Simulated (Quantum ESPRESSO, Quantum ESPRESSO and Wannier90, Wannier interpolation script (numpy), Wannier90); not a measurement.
# Ni: Hall response under strain

Aim: follow the Hall conductivities of Ni as the cell is strained.

Main program and level: Quantum ESPRESSO and Wannier90; PBE, plane waves, spinors with spin–orbit coupling; Wannier interpolation.

**1. The structure**

It takes space group Fm-3m (No. 225, cubic). Conventional cell: a = 3.524 Å, b = 3.524 Å, c = 3.524 Å, α = 90.00°, β = 90.00°, γ = 90.00°. Nearest to Ni lie 12 Ni at 2.49 Å.

The cell is taken from the Crystallography Open Database. 

**2. The state with spin–orbit coupling, Quantum ESPRESSO**

Anomalous and spin Hall currents need spin–orbit coupling here, so the states are spinors from the start. The run fixes the density and the energy scale for the windows of the Wannier step. With the coupling on, the direction of the moments lowers the symmetry and decides which components may be finite.

Starting order: parallel moments, majority spin along (0.00, 0.00, 1.00).

File scf.in:

```
&control
  calculation = 'scf', prefix = 'w', outdir = './tmp', pseudo_dir = './pseudo'
/
&system
  ibrav = 0, nat = 1, ntyp = 1
  ecutwfc = 83
  occupations = 'smearing', smearing = 'fd', degauss = 0.003675
  nbnd = 29
  noncolin = .true., lspinorb = .true.
  starting_magnetization(1) = 0.083, angle1(1) = 0.0000, angle2(1) = 0.0000
/
&electrons
  conv_thr = 1e-09, mixing_beta = 0.4, mixing_mode = 'plain', electron_maxstep = 100
/
CELL_PARAMETERS angstrom
 0.00000000 1.76193500 1.76193500
 1.76193500 0.00000000 1.76193500
 1.76193500 1.76193500 0.00000000
ATOMIC_SPECIES
 Ni 1.0 Ni.upf
ATOMIC_POSITIONS crystal
 Ni 0.00000000 0.00000000 0.00000000
K_POINTS automatic
 10 10 10 0 0 0
```

Launch:

```
> OMP_NUM_THREADS=1 mpirun -n 4 pw.x -nk 4 -in scf.in > scf.out
```

The log of the run:

```text
[excerpt: banner, timings and solver notes left out]
Program PWSCF v.7.5 starts
     bravais-lattice index     =            0
     lattice parameter (alat)  =       4.7087  a.u.
     unit-cell volume          =      73.8238 (a.u.)^3
     number of atoms/cell      =            1
     number of atomic types    =            1
     number of electrons       =        18.00
     number of Kohn-Sham states=           29
[...]
Called by *egterg:
     Called by h_psi:
                                        0.00s GPU  (    1067 calls)
     General routines
     Parallel routines
=------------------------------------------------------------------------------=
   JOB DONE.
=------------------------------------------------------------------------------=
=------------------------------------------------------------------------------=
   JOB DONE.
=------------------------------------------------------------------------------=
[key lines of the parts left out:]
total magnetization       =     0.00    -0.00     0.72 Bohr mag/cell
!    total energy              =    -335.53391388 Ry
the Fermi energy is    18.5048 ev
convergence has been achieved in  11 iterations
```

It took 31 s on 4 MPI ranks of Arm Neoverse V1, shared host.

Numbers from this step:

```yaml
fermi_energy: 18.50 eV
magnetization: 0, 0, 0.72 μB
absolute_magnetization: 0.82 μB
```

The run ends ferromagnetic, in the typed pattern.

**3. States on the Wannier mesh**

This interface needs every point of a uniform mesh, without symmetry, and many empty states for the outer window.

File nscf.in:

```
&control
  calculation = 'nscf', prefix = 'w', outdir = './tmp', pseudo_dir = './pseudo', verbosity = 'low'
/
&system
  ibrav = 0, nat = 1, ntyp = 1
  ecutwfc = 83
  occupations = 'smearing', smearing = 'fd', degauss = 0.003675
  nbnd = 46
  noncolin = .true., lspinorb = .true.
  starting_magnetization(1) = 0.083, angle1(1) = 0.0000, angle2(1) = 0.0000
  nosym = .true., noinv = .true.
/
&electrons
  conv_thr = 1e-09, mixing_beta = 0.4, mixing_mode = 'plain', electron_maxstep = 100, diago_full_acc = .true.
/
CELL_PARAMETERS angstrom
 0.00000000 1.76193500 1.76193500
 1.76193500 0.00000000 1.76193500
 1.76193500 1.76193500 0.00000000
ATOMIC_SPECIES
 Ni 1.0 Ni.upf
ATOMIC_POSITIONS crystal
 Ni 0.00000000 0.00000000 0.00000000
K_POINTS crystal
343
 0.0000000000 0.0000000000 0.0000000000 0.00291545
 0.0000000000 0.0000000000 0.1428571429 0.00291545
 0.0000000000 0.0000000000 0.2857142857 0.00291545
 ... (the rest of the uniform mesh)
```

Launch:

```
> OMP_NUM_THREADS=1 mpirun -n 4 pw.x -nk 4 -in nscf.in > nscf.out
```

The log of the run:

```text
[excerpt: banner, timings and solver notes left out]
[banner, memory and clock lines left out]
     bravais-lattice index     =            0
     lattice parameter (alat)  =       4.7087  a.u.
     unit-cell volume          =      73.8238 (a.u.)^3
     number of atoms/cell      =            1
     number of atomic types    =            1
     number of electrons       =        18.00
     number of Kohn-Sham states=           46
     kinetic-energy cutoff     =      83.0000  Ry
     charge density cutoff     =     332.0000  Ry
[...]
new r_m :   0.4125 (alat units)  1.9424 (a.u.) for type    1
     The potential is recalculated from file :
     ./tmp/w.save/charge-density
     Starting wfcs are   20 randomized atomic wfcs +   26 random wfcs
     Band Structure Calculation
     End of band structure calculation
     Number of k-points >= 100: set verbosity='high' to print the bands.
     the Fermi energy is    18.5344 ev
     (compare with:    18.5048 eV, computed in scf)
     XML data file, pseudopotentials, collected wavefunctions
                                        0.00s GPU  (    2200 calls)
                                        0.00s GPU  (    2200 calls)
```

It took 94 s on 4 MPI ranks; 6.3 min of CPU time.

**4. Overlaps, projections and spin matrices**

Overlaps between neighbouring points give spreads and the position operator; the spin matrices serve the spin current.

File pw2wan.in:

```
&inputpp
  outdir = './tmp', prefix = 'w', seedname = 'w'
  write_mmn = .true., write_amn = .true., write_spn = .true., spn_formatted = .true.
/
```

Launch:

```
> OMP_NUM_THREADS=1 mpirun -n 4 pw2wannier90.x -in pw2wan.in > pw2wannier90.out
```

The log of the run:

```text
[excerpt: banner, timings and solver notes left out]
[banner, memory and clock lines left out]
     Reading nscf_save data
     ./tmp/w.save/
     IMPORTANT: XC functional enforced from input :
     Exchange-correlation= PBE
                           (   1   4   3   4   0   0   0)
     Any further DFT definition will be discarded
     Please, verify this is what you really want
     Reading collected, re-writing distributed wavefunctions
      Spin CASE ( non-collinear )
  Wannier mode is: standalone
  -----------------
  *** Reading nnkp
  -----------------
[...]
0.000000    0.000000    0.000000  0  1  1    1.000000
    0.000000    0.000000    0.000000  1  1  1    1.000000
[... cut ...]
  AMN calculated
  ---------------
  *** Compute  M
  ---------------
  Number of local k points =      343
     341     342     343
  MMN calculated
  ------------------
  *** Compute  Spin
  ------------------
  Number of local k points =      343
     341     342     343
  SPIN calculated
  *** Orbital terms are not computed
  *** SHC terms are not computed
  ----------------
  *** Write bands
  ----------------
  *** Plot info is not printed
  *** Parity info is not printed
  ------------
  *** Stop pp
  ------------
     Internal routines:
     Internal routines:
```

It took 31 s on 4 MPI ranks; 2.1 min of CPU time.

**5. Wannier90**

The subspace is chosen for smoothness across the zone with the frozen states kept; with no localisation steps the functions are the projections of the trial orbitals on that subspace.

File w.win:

```
num_wann = 18
num_bands = 38
exclude_bands = 1-8
dis_win_max = 59.91
dis_froz_max = 21.5
dis_num_iter = 40
dis_conv_tol = 1e-7
dis_mix_ratio = 0.8
num_iter = 0
conv_tol = 1e-6
conv_window = 4
num_print_cycles = 50
guiding_centres = true
spinors = true
spn_formatted = true
write_u_matrices = true
begin projections
f=0.000000,0.000000,0.000000:s;p;d
end projections
begin unit_cell_cart
ang
 0.00000000 1.76193500 1.76193500
 1.76193500 0.00000000 1.76193500
 1.76193500 1.76193500 0.00000000
end unit_cell_cart
begin atoms_frac
Ni 0.00000000 0.00000000 0.00000000
end atoms_frac
mp_grid = 7 7 7
begin kpoints
 0.0000000000 0.0000000000 0.0000000000
 0.0000000000 0.0000000000 0.1428571429
 0.0000000000 0.0000000000 0.2857142857
 ... (the rest of the uniform mesh)
end kpoints
```

Launch:

```
> OMP_NUM_THREADS=1 mpirun -n 4 wannier90.x w > wannier90.out
```

The log of the run:

```text
[excerpt: banners, tables of k-points and intermediate centres left out]
                                    SYSTEM
                                    ------
                              Lattice Vectors (Ang)
                    a_1     0.000000   1.761935   1.761935
                    a_2     1.761935   0.000000   1.761935
                    a_3     1.761935   1.761935   0.000000
                   Unit Cell Volume:      10.93955  (Ang^3)
                        Reciprocal-Space Vectors (Ang^-1)
                    b_1    -1.783035   1.783035   1.783035
[...]
 All done: wannier90 exiting
```

Wannier90's subspace iteration was stopped at its cap, which is common practice; the check of the interpolation is the first test of the model.

Numbers from this step:

* gauge-invariant spread: 10.50 Å²
* diagonal spread: 3.87e-5 Å²
* off-diagonal spread: 9.609 Å²
* total spread: 20.11 Å²

Interpolated by postw90 (geninterp) along a path through the zone, the model misses the run's bands near the Fermi energy by 18 meV r.m.s. (181 meV at most).

**6. Interpolation on dense meshes**

Now the model is summed over the zone. Several meshes show the convergence; the finer ones use the symmetry of the state to skip equivalent points.

A script takes Wannier90's subspace and gauge as they are, with no iterations of its own, and reads the exact spin matrices. Pairs of states closer than 0.02 eV are damped in the spin and orbital sums (the key broadening serves the optics alone). Meshes are rounded to multiples of the Wannier mesh, and the results are averaged over the point group, which imposes its zeros and equalities. The key l_leaves_out drops the listed p shells from the orbital operator. Vectors are given as (σ_yz, σ_zx, σ_xy). The axis is that of the majority spin, which the programs print as a positive magnetization (up less down electrons); the magnetic moment of electrons points against their spin, so papers that count along it give the other sign.

File berry.in:

```
seed = w
model = wannier90
reduce_mesh = true
fermi_energy = 18.50480
temperature = 100
threads = 4
electrons = 10
moments = 0.000 -0.000 0.764
meshes = 49 49 49  105 105 105  154 154 154
outer_window = 9.16 59.91
frozen_window = 9.16 21.5
l_leaves_out = 2  # p shells of the metals
broadening = 0.2
plane = -0.5 -0.0 -0.5  1 0 0  0 0 1
plane_points = 61
node_window = 0.2
node_mesh = 14
```

Launch:

```
> python berry.py berry.in
```

The log of the run:

```text
Wannier interpolation of Berry-phase quantities

 bands 38, functions 18, k-points 343 (7 7 7), neighbours 8
 states in the outer window: 22 to 36; frozen: 10 to 12
 subspace: Omega_I = 10.5010 A^2 [...]; least singular value of the projections 2.44e-01; [...]; share on the trial orbitals 0.9726
 total spread 20.1104 A^2
   n      centre (A)                     spread (A^2)
   1    0.0000    0.0000    0.0000     1.8464
   2    0.0000    0.0000    0.0000     1.8569
   3    0.0000    0.0000    0.0000     1.9029
   4    0.0000    0.0000    0.0000     1.9151
   5    0.0000    0.0000    0.0000     1.9029
   6    0.0000    0.0000    0.0000     1.9151
[...]
sums are averaged over 16 operations of the point group (8 with time reversal)
 Fermi level of the model for 10 electrons at 100 K: 18.5223 eV (+18 meV from the typed one)
 model ready after 11 s

 anomalous Hall conductivity at the Fermi level (S/cm)
   mesh            T = 0: yz          zx          xy    |  T: yz          zx          xy       seconds   points summed
   49   49   49          0.0         0.0      2446.3  |         0.0         0.0      2416.0      18.9    117649
  105  105  105          0.0         0.0      2383.3  |         0.0         0.0      2389.6      15.6     98784
  154  154  154          0.0         0.0      2463.9  |         0.0         0.0      2389.2      46.0    286062
 mesh 49 49 49: spin Hall z:xy x:yz y:zx    1368.4    2213.9    2019.5; orbital    1455.8    1444.2    1353.7; Nernst   0.000   0.000   1.022
 mesh 105 105 105: spin Hall z:xy x:yz y:zx    1348.8    2179.2    2001.4; orbital    1470.7    1441.2    1338.9; Nernst   0.000   0.000   1.815
 mesh 154 154 154: spin Hall z:xy x:yz y:zx    1365.5    2189.7    1999.4; orbital    1474.0    1441.7    1330.3; Nernst   0.000   0.000   1.069
 largest part removed by the averaging on the shifted mesh 49 49 49 (noise of model and mesh): ahc 37, shc 66, ohc 75

 at the Fermi level, T = 100 K: states below 10.000, density of states 1.628 /eV a cell
 anomalous Nernst conductivity yz zx xy (A/(m K)):     0.000     0.000     1.069
 plasma energies xx yy zz (eV):    6.664    6.664    6.630
 spin moment of the model (muB):    0.000    0.000    0.669
 orbital moment about the atoms (muB):   0.0000   0.0000   0.0570
 spin Hall conductivity ((hbar/e) S/cm); rows current, columns field
   x         0.0        0.0        0.0
             0.0        0.0     2189.7
             0.0    -1999.4        0.0
   y         0.0        0.0    -2189.7
             0.0        0.0        0.0
          1999.4        0.0        0.0
   z         0.0     1365.5        0.0
         -1365.5        0.0        0.0
             0.0        0.0        0.0
 orbital (atom-centred) Hall conductivity ((hbar/e) S/cm); rows current, columns field
   x         0.0        0.0        0.0
             0.0        0.0     1441.7
             0.0    -1330.3        0.0
   y         0.0        0.0    -1441.7
             0.0        0.0        0.0
          1330.3        0.0        0.0
   z         0.0     1474.0        0.0
         -1474.0        0.0        0.0
             0.0        0.0        0.0
[...]
curvature map on 61 x 61 points: largest |Omega| x y z (A^2)      467.2      781.1      467.6

 touching points of neighbouring bands within 0.2 eV: 31 found (10 s; the search isn't exhaustive)
    k (fractional)              lower band  E-EF (eV)  Chern number
  -0.1022  -0.1022   0.2645       11      -0.032 line or unresolved
   0.4658   0.4671  -0.0672        8       0.027 line or unresolved
   0.1022   0.1022  -0.2645       11      -0.032 line or unresolved
   0.4679   0.4649  -0.0671        8       0.027 line or unresolved
  -0.3569  -0.3569   0.0000       11      -0.061       -1
   0.3569   0.3569   0.0000       11      -0.061       +1
  -0.3667  -0.3667  -0.2645       11      -0.032 line or unresolved
   0.3667   0.3667   0.2645       11      -0.032 line or unresolved
  -0.3667  -0.1022   0.0000       11      -0.032 line or unresolved
  -0.1022  -0.3667   0.0000       11      -0.032 line or unresolved
   0.3667   0.1022   0.0000       11      -0.032 line or unresolved
   0.1022   0.3667   0.0000       11      -0.032 line or unresolved
   0.3727   0.3727   0.0000       10      -0.032       -2
   0.4635  -0.4696  -0.0061        8       0.027 line or unresolved
  -0.4696   0.4635  -0.0061        8       0.027 line or unresolved
  -0.0492  -0.3621  -0.4113        9      -0.125 line or unresolved
  -0.3621  -0.0492  -0.4113        9      -0.125 line or unresolved
   0.4514  -0.0486   0.5000        8       0.012       -1
  -0.0486   0.4514   0.5000        8       0.012       -1
  -0.4514   0.0486  -0.5000        8       0.012       +1
   0.0486  -0.4514  -0.5000        8       0.012       +1
  -0.3727  -0.3727   0.0000       10      -0.032       +2
   0.4701  -0.4632   0.0069        8       0.028 line or unresolved
  -0.4632   0.4701   0.0069        8       0.028 line or unresolved
  -0.3947  -0.0339  -0.3824        9      -0.117       -1
  -0.0339  -0.3947  -0.3824        9      -0.117       -1
  -0.0534   0.3584   0.3050        9      -0.147 line or unresolved
   0.3584  -0.0534   0.3050        9      -0.147 line or unresolved
  -0.4774  -0.4586   0.0639        8       0.028 line or unresolved
  -0.0048  -0.3801  -0.3848        8      -0.078 line or unresolved
  -0.3801  -0.0048  -0.3848        8      -0.078 line or unresolved

 done after 105 s
```

It took 1.8 min on 4 threads; peak memory 0.39 GiB.

The model follows the run's bands within 1.5 eV of the Fermi energy to 18 meV r.m.s. and 181 meV at worst, inside the 50 and 400 meV that were set as limits.

On the meshes from coarse to fine the Hall conductivity along the spin axis at 100 K reads 2416, 2390 and 2389 S/cm. The last step changes it by under 1 %, so at the Fermi energy the sum has settled for this model.

On the meshes from coarse to fine the spin Hall component z:xy at 100 K reads 1368, 1349 and 1366 (hbar/e) S/cm. The last step changes it by about 1 %, so at the Fermi energy the sum has settled for this model.

T = 100 K, mesh [154, 154, 154]. Anomalous Hall conductivity, xy against shift of the Fermi energy, zero at the neutral filling:

shift of the Fermi energy (eV), anomalous Hall conductivity, xy (S/cm) and a bar from the least value:
```
    -1.50      -1451 #######
    -1.35       -470 #############
    -1.20       -723 ############
    -1.05      -1503 #######
    -0.95      -1941 ####
    -0.80      -2700 
    -0.65      -1407 ########
    -0.50       -446 #############
    -0.35        -83 ###############
    -0.20        482 ###################
    -0.05       2304 ##############################
     0.00       2389 ##############################
     0.05       1915 ###########################
     0.20       1290 ########################
     0.35        622 ####################
     0.50        272 ##################
     0.65        186 #################
     0.80        137 #################
     0.95        105 #################
     1.05         90 ################
     1.20         73 ################
     1.35         60 ################
     1.50         50 ################
```

T = 100 K, mesh [154, 154, 154]. The spin Hall conductivity, z:xy by shift of the Fermi energy, zero at the neutral filling:

shift of the Fermi energy (eV), spin Hall conductivity, z:xy ((hbar/e) S/cm) and a bar from the least value:
```
    -1.50       -597 
    -1.35       -525 #
    -1.20       -228 ######
    -1.05        -41 #########
    -0.95        597 ##################
    -0.80       1300 #############################
    -0.65        316 ##############
    -0.50        234 #############
    -0.35        303 ##############
    -0.20        518 #################
    -0.05       1308 #############################
     0.00       1366 ##############################
     0.05       1136 ##########################
     0.20        854 ######################
     0.35        433 ################
     0.50        239 #############
     0.65        182 ############
     0.80        147 ###########
     0.95        122 ###########
     1.05        110 ###########
     1.20         94 ###########
     1.35         82 ##########
     1.50         72 ##########
```

**7. SCF on spinors, Quantum ESPRESSO**

The cell is changed (volume strain -0.060, counted from the unstrained cell), and the chain is run anew.

Starting order: parallel moments, majority spin along (0.00, 0.00, 1.00).

The cell differs from the one that the last finished run ended in (a 2.492 → 2.441 Å, b 2.492 → 2.441 Å, c 2.492 → 2.441 Å).

scf.in, as its differences from that of step 2:

```diff
@@ -15,5 +15,5 @@
 CELL_PARAMETERS angstrom
- 0.00000000 1.76193500 1.76193500
- 1.76193500 0.00000000 1.76193500
- 1.76193500 1.76193500 0.00000000
+ 0.00000000 1.72596705 1.72596705
+ 1.72596705 0.00000000 1.72596705
+ 1.72596705 1.72596705 0.00000000
 ATOMIC_SPECIES
```

Launch:

```
> OMP_NUM_THREADS=1 mpirun -n 4 pw.x -nk 4 -in scf.in > scf.out
```

The log of the run:

```text
[excerpt: banner, timings and solver notes left out]
[banner, memory and clock lines left out]
     bravais-lattice index     =            0
     lattice parameter (alat)  =       4.6126  a.u.
     unit-cell volume          =      69.3943 (a.u.)^3
     number of atoms/cell      =            1
     number of atomic types    =            1
     number of electrons       =        18.00
[...]
xc contribution           =     -42.88010542 Ry
     ewald contribution        =    -227.72458664 Ry
     total magnetization       =    -0.00     0.00     0.72 Bohr mag/cell
     absolute magnetization    =     0.80 Bohr mag/cell
     convergence has been achieved in   9 iterations
     XML data file, charge density, pseudopotentials, collected wavefunctions
                                        0.00s GPU  (     951 calls)
                                        0.00s GPU  (     951 calls)
[key lines of the parts left out:]
!    total energy              =    -335.53178798 Ry
the Fermi energy is    19.9778 ev
```

The job ended after 26 s (4 MPI ranks; 1.7 min of CPU time).

Read from the output:

```
Fermi energy           : 19.98 eV
magnetization          : 0, 0, 0.72 μB
absolute magnetization : 0.8 μB
```

The run ends ferromagnetic, in the typed pattern.

[end of part 1 of 2]

[Logs and program files are shortened in this print: banners, set-up blocks, solver, clock and traceback lines can be left out without a mark of their own.]

[Logs are printed without paths, hosts, clocks, repeated set-up lines and the standing remarks that a program may print on its own settings, such as how far it seeks lower states.]

[Hosts, paths, dates, database ids (printed as entryN), source tags and the programs' standing remarks are cut or masked in the printed files.]

[Where a cell is said to come from a database of computed structures, the database is the Materials Project.]

[Lattice constants of own cells that a recipe calls measured were typed without a cited source.]
